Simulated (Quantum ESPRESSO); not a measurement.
# Monolayer T-PtS2: surface electronic structure, part 3 of 5

Wanted: the bands by layer, the work function or ionisation potential, and valence spectra of monolayer T-PtS2.

Quantum ESPRESSO 7.5; DFT, PBEsol, plane waves, ultrasoft GBRV pseudopotentials, scalar-relativistic (the session's first sound run).

So far, gap on the k-mesh (eV): step 2 (self-consistent run) 1.77.

## Step 4: Bands by layer (continued)

States with weight above 0.08 nearest the zero at K of the zone, within the window kept, -6.6 to 6.9 eV (levels that the program groups as degenerate share a row):

```csv
E (eV),"weight, total","weight, top","weight, middle"
-5.60,1.00,0.03,0.23
-5.39,2.00,0.05,0.62
-3.56,2.00,0.19,1.04
-2.63,1.00,0.01,0.54
-2.35,1.00,0.07,0.05
-0.77,2.00,0.17,0.95
2.17,2.00,0.19,0.62
```

States with weight above 0.08 nearest the zero at Γ of the zone, within the window kept, -6.6 to 6.9 eV (levels that the program groups as degenerate share a row):

```csv
E (eV),"weight, total","weight, top","weight, middle"
-5.84,2.00,0.02,1.08
-5.37,1.00,0.12,0.39
-3.04,2.00,0.01,1.16
-0.79,1.00,0.12,0.17
-0.72,1.00,0.19,0.22
-0.32,2.00,0.10,0.15
3.31,2.00,0.14,0.53
5.38,1.00,0.28,0.05
5.66,1.00,0.19,0.17
6.20,1.00,0.24,0.04
```

States with weight above 0.08 nearest the zero at M of the zone, within the window kept, -6.6 to 6.9 eV (levels that the program groups as degenerate share a row):

```csv
E (eV),"weight, total","weight, top","weight, middle"
-5.20,1.00,0.01,0.38
-4.18,1.00,0.07,0.38
-3.96,1.00,0.09,0.15
-2.32,1.00,0.00,0.81
-2.24,1.00,0.02,0.58
-2.16,1.00,0.04,0.17
-1.76,1.00,0.07,0.45
-1.44,1.00,0.17,0.19
2.89,1.00,0.09,0.38
3.08,1.00,0.07,0.22
```

## Step 5: With spin–orbit coupling: self-consistent run

This step: DFT, PBEsol, plane waves, norm-conserving PseudoDojo pseudopotentials, with spin-orbit coupling (Quantum ESPRESSO 7.5).

Spin–orbit coupling splits and shifts levels of heavy atoms, so the bands are solved again with spinors.

Input file scf.in:

```
&control
  calculation = 'scf'
  prefix = 'pes'
  outdir = './tmp'
  pseudo_dir = './pp'
  tprnfor = .true.
/
&system
  ibrav = 0
  nat = 3
  ntyp = 2
  ecutwfc = 84.0
  ecutrho = 336.0
  occupations = 'smearing'
  nbnd = 46
  smearing = 'fd'
  degauss = 0.00147
  noncolin = .true.
  lspinorb = .true.
/
&electrons
  conv_thr = 1.8e-08
  mixing_beta = 0.3
  electron_maxstep = 120
  mixing_mode = 'local-TF'
/
ATOMIC_SPECIES
S 32.0600 S.upf
Pt 195.0840 Pt.upf
CELL_PARAMETERS angstrom
 3.543200190 0.000000000 0.000000000
 -1.771600100 3.068499950 0.000000000
 0.000000000 0.000000000 17.287617430
ATOMIC_POSITIONS crystal
S 0.333333330 0.666666670 0.569856050
Pt 0.000000000 0.000000000 0.500000000
S 0.666666670 0.333333330 0.430143950
K_POINTS automatic
12 12 1 0 0 0
```

The run is started by

```console
> OMP_NUM_THREADS=1 mpirun -n 4 pw.x -nk 4 -in scf.in > scf.out
```

The log of the run:

```text
[banner, memory and clock lines left out]
Program PWSCF v.7.5 starts

          URL

     Message from routine setup:
     using ibrav=0 with symmetry is DISCOURAGED, use correct ibrav instead

     G-vector sticks info

     bravais-lattice index     =            0
     lattice parameter (alat)  =       6.6957  a.u.
     unit-cell volume          =    1268.3922 (a.u.)^3
     number of atoms/cell      =            3
     number of atomic types    =            2
     number of electrons       =        30.00
     number of Kohn-Sham states=           46
     kinetic-energy cutoff     =      84.0000  Ry
     charge density cutoff     =     336.0000  Ry
     scf convergence threshold =      1.8E-08
     mixing beta               =       0.3000
     number of iterations used =            8  local-TF  mixing
     Exchange-correlation= PBESOL
                           (   1   4  10   8   0   0   0)
     Non magnetic calculation with spin-orbit

     celldm(1)=   6.695678  celldm(2)=   0.000000  celldm(3)=   0.000000
     celldm(4)=   0.000000  celldm(5)=   0.000000  celldm(6)=   0.000000

     crystal axes: (cart. coord. in units of alat)
               a(1) = (   1.000000   0.000000   0.000000 )
               a(2) = (  -0.500000   0.866025   0.000000 )
               a(3) = (   0.000000   0.000000   4.879097 )

     reciprocal axes: (cart. coord. in units 2 pi/alat)
               b(1) = (  1.000000  0.577351 -0.000000 )
               b(2) = (  0.000000  1.154701  0.000000 )
               b(3) = (  0.000000 -0.000000  0.204956 )

     PseudoPot. # 1 for S  read from file:
     ./pp/S.upf
     Pseudo is Norm-conserving + core correction, Zval =  6.0
     Generated using ONCVPSP code by D. R. Hamann
     Using radial grid of 1146 points, 10 beta functions with:
                l(1) =   0
                l(2) =   0
                l(3) =   1
                l(4) =   1
                l(5) =   1
                l(6) =   1
                l(7) =   2
                l(8) =   2
                l(9) =   2
               l(10) =   2

     PseudoPot. # 2 for Pt read from file:
     ./pp/Pt.upf
     Pseudo is Norm-conserving + core correction, Zval = 18.0
     Generated using ONCVPSP code by D. R. Hamann
     Using radial grid of 1358 points, 14 beta functions with:
                l(1) =   0
                l(2) =   0
                l(3) =   1
                l(4) =   1
                l(5) =   1
                l(6) =   1
                l(7) =   2
                l(8) =   2
                l(9) =   2
               l(10) =   2
               l(11) =   3
               l(12) =   3
               l(13) =   3
               l(14) =   3

     atomic species   valence    mass     pseudopotential
     S                 6.00    32.06000     S ( 1.00)
     Pt               18.00   195.08400     Pt( 1.00)

     12 Sym. Ops., with inversion, found

   Cartesian axes

     site n.     atom                  positions (alat units)
         1        S      tau(   1) = (  -0.0000000   0.5773500   2.7803829  )
         2        Pt     tau(   2) = (   0.0000000   0.0000000   2.4395485  )
         3        S      tau(   3) = (   0.5000000   0.2886750   2.0987141  )

     number of k points=    19  Fermi-Dirac smearing, width (Ry)=  0.0015
                       cart. coord. in units 2pi/alat
        k(    1) = (   0.0000000   0.0000000   0.0000000), wk =   0.0069444
        k(    2) = (   0.0000000   0.0962251   0.0000000), wk =   0.0416667
        k(    3) = (   0.0000000   0.1924502   0.0000000), wk =   0.0416667
        k(    4) = (   0.0000000   0.2886753   0.0000000), wk =   0.0416667
        k(    5) = (   0.0000000   0.3849004   0.0000000), wk =   0.0416667
        k(    6) = (   0.0000000   0.4811254   0.0000000), wk =   0.0416667
        k(    7) = (   0.0000000  -0.5773505   0.0000000), wk =   0.0208333
        k(    8) = (   0.0833333   0.1443376   0.0000000), wk =   0.0416667
        k(    9) = (   0.0833333   0.2405627   0.0000000), wk =   0.0833333
        k(   10) = (   0.0833333   0.3367878   0.0000000), wk =   0.0833333
        k(   11) = (   0.0833333   0.4330129   0.0000000), wk =   0.0833333
        k(   12) = (   0.0833333   0.5292380   0.0000000), wk =   0.0833333
        k(   13) = (   0.1666667   0.2886753   0.0000000), wk =   0.0416667
        k(   14) = (   0.1666667   0.3849004   0.0000000), wk =   0.0833333
        k(   15) = (   0.1666667   0.4811254   0.0000000), wk =   0.0833333
        k(   16) = (   0.1666667   0.5773505   0.0000000), wk =   0.0416667
        k(   17) = (   0.2500000   0.4330129   0.0000000), wk =   0.0416667
        k(   18) = (   0.2500000   0.5292380   0.0000000), wk =   0.0833333
        k(   19) = (   0.3333333   0.5773505   0.0000000), wk =   0.0138889

     Dense  grid:   132065 G-vectors     FFT dimensions: (  40,  40, 192)

     Initial potential from superposition of free atoms

     starting charge      29.9998, renormalised to      30.0000

     negative rho (up, down):  1.273E-05 0.000E+00
     Starting wfcs are   36 randomized atomic wfcs +   10 random wfcs

     per-process dynamical memory:   295.5 Mb

     Self-consistent Calculation

     iteration #  1     ecut=    84.00 Ry     beta= 0.30
     Davidson diagonalization with overlap
     ethr =  1.00E-02,  avg # of iterations =  8.8

     negative rho (up, down):  3.367E-04 0.000E+00

     total energy              =    -305.72970033 Ry
     estimated scf accuracy    <       0.49703714 Ry

     iteration #  2     ecut=    84.00 Ry     beta= 0.30
     Davidson diagonalization with overlap
     ethr =  1.66E-03,  avg # of iterations =  1.1

     negative rho (up, down):  1.242E-03 0.000E+00

     total energy              =    -305.68588277 Ry
     estimated scf accuracy    <       0.17133394 Ry

     iteration #  3     ecut=    84.00 Ry     beta= 0.30
     Davidson diagonalization with overlap
     ethr =  5.71E-04,  avg # of iterations =  2.8

     negative rho (up, down):  1.500E-03 0.000E+00

     total energy              =    -305.71384166 Ry
     estimated scf accuracy    <       0.00317039 Ry

     iteration #  4     ecut=    84.00 Ry     beta= 0.30
     Davidson diagonalization with overlap
     ethr =  1.06E-05,  avg # of iterations = 12.4

     negative rho (up, down):  1.699E-03 0.000E+00

     total energy              =    -305.71427903 Ry
     estimated scf accuracy    <       0.00117712 Ry

     iteration #  5     ecut=    84.00 Ry     beta= 0.30
     Davidson diagonalization with overlap
     ethr =  3.92E-06,  avg # of iterations =  1.6

     negative rho (up, down):  1.572E-03 0.000E+00

[...]
estimated scf accuracy    <       0.00000532 Ry

     iteration #  8     ecut=    84.00 Ry     beta= 0.30
     Davidson diagonalization with overlap
     ethr =  1.77E-08,  avg # of iterations =  2.4

     negative rho (up, down):  1.785E-04 0.000E+00

     total energy              =    -305.71431888 Ry
     estimated scf accuracy    <       0.00000841 Ry

     iteration #  9     ecut=    84.00 Ry     beta= 0.30
     Davidson diagonalization with overlap
     ethr =  1.77E-08,  avg # of iterations =  9.1

     negative rho (up, down):  1.100E-04 0.000E+00

     total energy              =    -305.71431813 Ry
     estimated scf accuracy    <       0.00000208 Ry

     iteration # 10     ecut=    84.00 Ry     beta= 0.30
     Davidson diagonalization with overlap
     ethr =  6.92E-09,  avg # of iterations =  1.7

     total energy              =    -305.71431742 Ry
     estimated scf accuracy    <       0.00000029 Ry

     iteration # 11     ecut=    84.00 Ry     beta= 0.30
     Davidson diagonalization with overlap
     ethr =  9.52E-10,  avg # of iterations =  3.9

     End of self-consistent calculation

          k = 0.0000 0.0000 0.0000 ( 16511 PWs)   bands (ev):

  -100.0769-100.0769 -65.3639 -65.3639 -50.3714 -50.3714 -50.2959 -50.2959
   -15.8082 -15.8082 -13.3727 -13.3727  -7.6572  -7.6572  -7.3447  -7.3447
    -6.8944  -6.8944  -4.6863  -4.6863  -4.4956  -4.4956  -2.2700  -2.2700
    -2.2547  -2.2547  -1.9790  -1.9790  -1.7499  -1.7499   1.6571   1.6571
     1.9346   1.9346   3.9480   3.9480   4.0769   4.0769   4.7387   4.7387
     4.9911   4.9911   6.3170   6.3170   6.6478   6.6479

          k = 0.0000 0.0962 0.0000 ( 16493 PWs)   bands (ev):

  -100.0769-100.0769 -65.3641 -65.3641 -50.3728 -50.3728 -50.2961 -50.2961
   -15.7174 -15.7174 -13.3992 -13.3992  -7.6207  -7.6207  -7.3022  -7.3022
    -6.8236  -6.8236  -4.7912  -4.7912  -4.5949  -4.5949  -2.7347  -2.7347
    -2.1218  -2.1218  -1.8696  -1.8696  -1.5779  -1.5779   1.2870   1.2870
     1.7115   1.7115   4.1488   4.1488   4.3938   4.3938   4.9629   4.9629
     5.1547   5.1547   6.3019   6.3019   6.7409   6.7409

          k = 0.0000 0.1925 0.0000 ( 16501 PWs)   bands (ev):

  -100.0768-100.0768 -65.3647 -65.3647 -50.3767 -50.3767 -50.2968 -50.2968
   -15.4559 -15.4559 -13.4716 -13.4716  -7.5224  -7.5224  -7.1757  -7.1757
    -6.6191  -6.6191  -5.1880  -5.1880  -4.7666  -4.7666  -3.3217  -3.3217
    -1.9559  -1.9559  -1.7586  -1.7586  -1.4856  -1.4856   0.5441   0.5441
     1.4410   1.4410   4.6150   4.6150   4.8658   4.8658   5.1618   5.1618
     5.6078   5.6078   6.2991   6.2991   7.0136   7.0137

          k = 0.0000 0.2887 0.0000 ( 16501 PWs)   bands (ev):

  -100.0767-100.0767 -65.3655 -65.3655 -50.3822 -50.3822 -50.2977 -50.2977
   -15.0601 -15.0601 -13.5690 -13.5690  -7.4074  -7.4074  -6.9859  -6.9859
    -6.4022  -6.4022  -5.7479  -5.7479  -4.8386  -4.8386  -3.6640  -3.6640
    -2.2535  -2.2535  -1.8524  -1.8524  -1.5844  -1.5844   0.2794   0.2794
     1.3301   1.3301   4.5476   4.5476   5.2672   5.2672   5.4533   5.4533
     6.2050   6.2050   6.7284   6.7284   7.2924   7.2924

          k = 0.0000 0.3849 0.0000 ( 16485 PWs)   bands (ev):

  -100.0766-100.0766 -65.3663 -65.3663 -50.3877 -50.3877 -50.2985 -50.2985
[...]
6.2512   6.2512   7.1186   7.1187   7.8301   7.8301

          k = 0.0000 0.4811 0.0000 ( 16513 PWs)   bands (ev):

  -100.0765-100.0765 -65.3668 -65.3668 -50.3917 -50.3917 -50.2991 -50.2991
[...]
6.9490   6.9490   7.9269   7.9269   8.1460   8.1462

          k = 0.0000-0.5774 0.0000 ( 16534 PWs)   bands (ev):

  -100.0765-100.0765 -65.3671 -65.3671 -50.3932 -50.3932 -50.2993 -50.2993
[...]
7.5929   7.5930   8.1681   8.1682   8.2373   8.2373

          k = 0.0833 0.1443 0.0000 ( 16479 PWs)   bands (ev):

  -100.0768-100.0768 -65.3645 -65.3645 -50.3755 -50.3755 -50.2966 -50.2966
[...]
5.4622   5.4622   6.1155   6.1155   6.9452   6.9452

          k = 0.0833 0.2406 0.0000 ( 16488 PWs)   bands (ev):

  -100.0767-100.0767 -65.3652 -65.3652 -50.3802 -50.3802 -50.2974 -50.2974
[...]
6.0153   6.0153   6.4329   6.4329   7.1735   7.1735

          k = 0.0833 0.3368 0.0000 ( 16479 PWs)   bands (ev):

  -100.0766-100.0766 -65.3660 -65.3660 -50.3856 -50.3856 -50.2983 -50.2983
[...]
6.5399   6.5399   6.8728   6.8729   7.6147   7.6149

          k = 0.0833 0.4330 0.0000 ( 16496 PWs)   bands (ev):

  -100.0765-100.0765 -65.3667 -65.3667 -50.3904 -50.3904 -50.2990 -50.2990
[...]
6.6453   6.6453   7.5601   7.5602   8.0630   8.0631

          k = 0.0833 0.5292 0.0000 ( 16522 PWs)   bands (ev):

  -100.0765-100.0765 -65.3671 -65.3671 -50.3931 -50.3931 -50.2994 -50.2994
[...]
7.4086   7.4086   7.9540   7.9540   8.2028   8.2028

          k = 0.1667 0.2887 0.0000 ( 16474 PWs)   bands (ev):

  -100.0766-100.0766 -65.3659 -65.3659 -50.3848 -50.3848 -50.2982 -50.2982
[...]
6.6104   6.6104   6.7222   6.7223   7.5533   7.5533

          k = 0.1667 0.3849 0.0000 ( 16494 PWs)   bands (ev):

  -100.0765-100.0765 -65.3666 -65.3666 -50.3895 -50.3895 -50.2990 -50.2990
[...]
7.1265   7.1266   7.3597   7.3597   7.7241   7.7242

          k = 0.1667 0.4811 0.0000 ( 16489 PWs)   bands (ev):

  -100.0765-100.0765 -65.3671 -65.3671 -50.3929 -50.3929 -50.2996 -50.2996
[...]
7.3072   7.3072   7.9435   7.9435   8.3460   8.3461

          k = 0.1667 0.5774 0.0000 ( 16492 PWs)   bands (ev):

  -100.0764-100.0764 -65.3672 -65.3672 -50.3941 -50.3941 -50.2998 -50.2998
[...]
7.5988   7.5988   7.7504   7.7504   8.5348   8.5348

          k = 0.2500 0.4330 0.0000 ( 16458 PWs)   bands (ev):

  -100.0765-100.0765 -65.3671 -65.3671 -50.3928 -50.3928 -50.2997 -50.2997
[...]
7.7146   7.7147   7.9621   7.9621   8.0915   8.0916

          k = 0.2500 0.5292 0.0000 ( 16468 PWs)   bands (ev):

  -100.0764-100.0764 -65.3673 -65.3673 -50.3947 -50.3947 -50.3001 -50.3001
   -13.8759 -13.8759 -13.7523 -13.7523  -7.5304  -7.5304  -7.0199  -7.0199
    -6.4579  -6.4579  -5.4382  -5.4382  -5.0484  -5.0484  -4.0948  -4.0948
    -3.7860  -3.7860  -2.5866  -2.5866  -2.0377  -2.0377   0.5252   0.5252
     0.9876   0.9876   5.2729   5.2729   6.7088   6.7088   7.3370   7.3370
     7.7777   7.7777   8.2389   8.2389   8.3958   8.3959

          k = 0.3333 0.5774 0.0000 ( 16464 PWs)   bands (ev):

  -100.0764-100.0764 -65.3674 -65.3674 -50.3953 -50.3953 -50.3003 -50.3003
   -13.8196 -13.8196 -13.7363 -13.7363  -7.1890  -7.1890  -7.1240  -7.1240
    -6.8735  -6.8735  -5.4014  -5.4014  -4.9112  -4.9112  -4.1972  -4.1972
    -3.9117  -3.9117  -2.3493  -2.3493  -2.1857  -2.1857   0.6307   0.6307
     0.7205   0.7205   5.4378   5.4378   7.3044   7.3044   7.5648   7.5648
     7.8201   7.8201   7.8519   7.8519   8.5609   8.5609

     the Fermi energy is    -0.6096 ev

!    total energy              =    -305.71431760 Ry
     estimated scf accuracy    <          9.8E-09 Ry
     smearing contrib. (-TS)   =       0.00000000 Ry
     internal energy E=F+TS    =    -305.71431760 Ry

     The total energy is F=E-TS. E is the sum of the following terms:
     one-electron contribution =   -1158.94526178 Ry
     hartree contribution      =     577.79127728 Ry
     xc contribution           =     -59.95689975 Ry
     ewald contribution        =     335.39656665 Ry

     convergence has been achieved in  11 iterations

     Forces acting on atoms (cartesian axes, Ry/au):

     atom    1 type  1   force =     0.00000000    0.00000000    0.00353871
     atom    2 type  2   force =     0.00000000    0.00000000    0.00000000
     atom    3 type  1   force =     0.00000000   -0.00000000   -0.00353871

     Total force =     0.005004     Total SCF correction =     0.000160

     XML data file, charge density, pseudopotentials, collected wavefunctions

                                        0.00s GPU  (     304 calls)
```

It took 2.4 min on 4 MPI ranks of Intel Xeon Platinum 8488C (Sapphire Rapids), shared host.

This step gave:

```
free energy       : -4159.4552 eV
Fermi energy      : -0.6096 eV
gap on the k-mesh : 1.740 eV
```

## Step 6: With spin–orbit coupling: planar potential

pp.x writes the bare plus Hartree potential and average.x takes its planar mean, whose flat part in the vacuum is the vacuum level.

Input file pp.in:

```
&inputpp
  prefix = 'pes'
  outdir = './tmp'
  filplot = 'v.dat'
  plot_num = 11
/
```

Input file average.in:

```
1
v.dat
1.0
400
3
3.779
```

The run is started by

```console
> OMP_NUM_THREADS=1 pp.x -in pp.in > pp.out
> OMP_NUM_THREADS=1 average.x < average.in > average.out
```

The log of the run:

```text
[banner, memory and clock lines left out]
Program POST-PROC v.7.5 starts

          URL

     ./tmp/pes.save/

     IMPORTANT: XC functional enforced from input :
     Exchange-correlation= PBESOL
                           (   1   4  10   8   0   0   0)
     Any further DFT definition will be discarded
     Please, verify this is what you really want

     G-vector sticks info

     Calling punch_plot, plot_num =  11
     Writing data to file  v.dat
     Message from routine chdens:
     namelist plot not found or invalid, exiting
```

Run time: 3.3 s. Hardware: 1 MPI rank.

Numbers from this step:

* ionisation potential, upper face: 6.278 eV
* upper vacuum level less the lowest empty level (Kohn–Sham affinity): 4.538 eV
* ionisation potential, lower face: 6.278 eV

From the valence-band maximum. The planar mean, electrostatic potential by z:

```csv
z (Å),"planar mean, electrostatic potential (eV)"
0.0,6.28
0.5,6.28
1.0,6.28
1.5,6.28
2.0,6.28
2.5,6.28
3.0,6.28
3.5,6.28
4.0,6.28
4.5,6.27
5.0,6.25
5.5,6.17
6.0,5.79
6.5,3.96
7.0,-3.44
7.5,-10.8
8.0,-9.16
8.5,-21.9
9.0,-16.2
9.5,-9.26
10.0,-9.26
10.5,0.763
11.0,5.08
11.5,6.02
12.0,6.22
12.5,6.27
13.0,6.28
13.5,6.28
14.0,6.28
14.5,6.28
15.0,6.28
15.5,6.28
16.0,6.28
16.5,6.28
17.0,6.28
```

(Part 3 of 5 ends here.)

[Logs are printed without paths, hosts, clocks, repeated set-up lines and the standing remarks that a program may print on its own settings, such as how far it seeks lower states.]

[Hosts, paths, dates, database ids (printed as entryN), source tags and the programs' standing remarks are cut or masked in the printed files.]

[Maps of the electrostatic potential energy from the unnamed code leave out the sawtooth potential of an applied field or a dipole correction, so their vacuum need not be flat; work functions include it.]
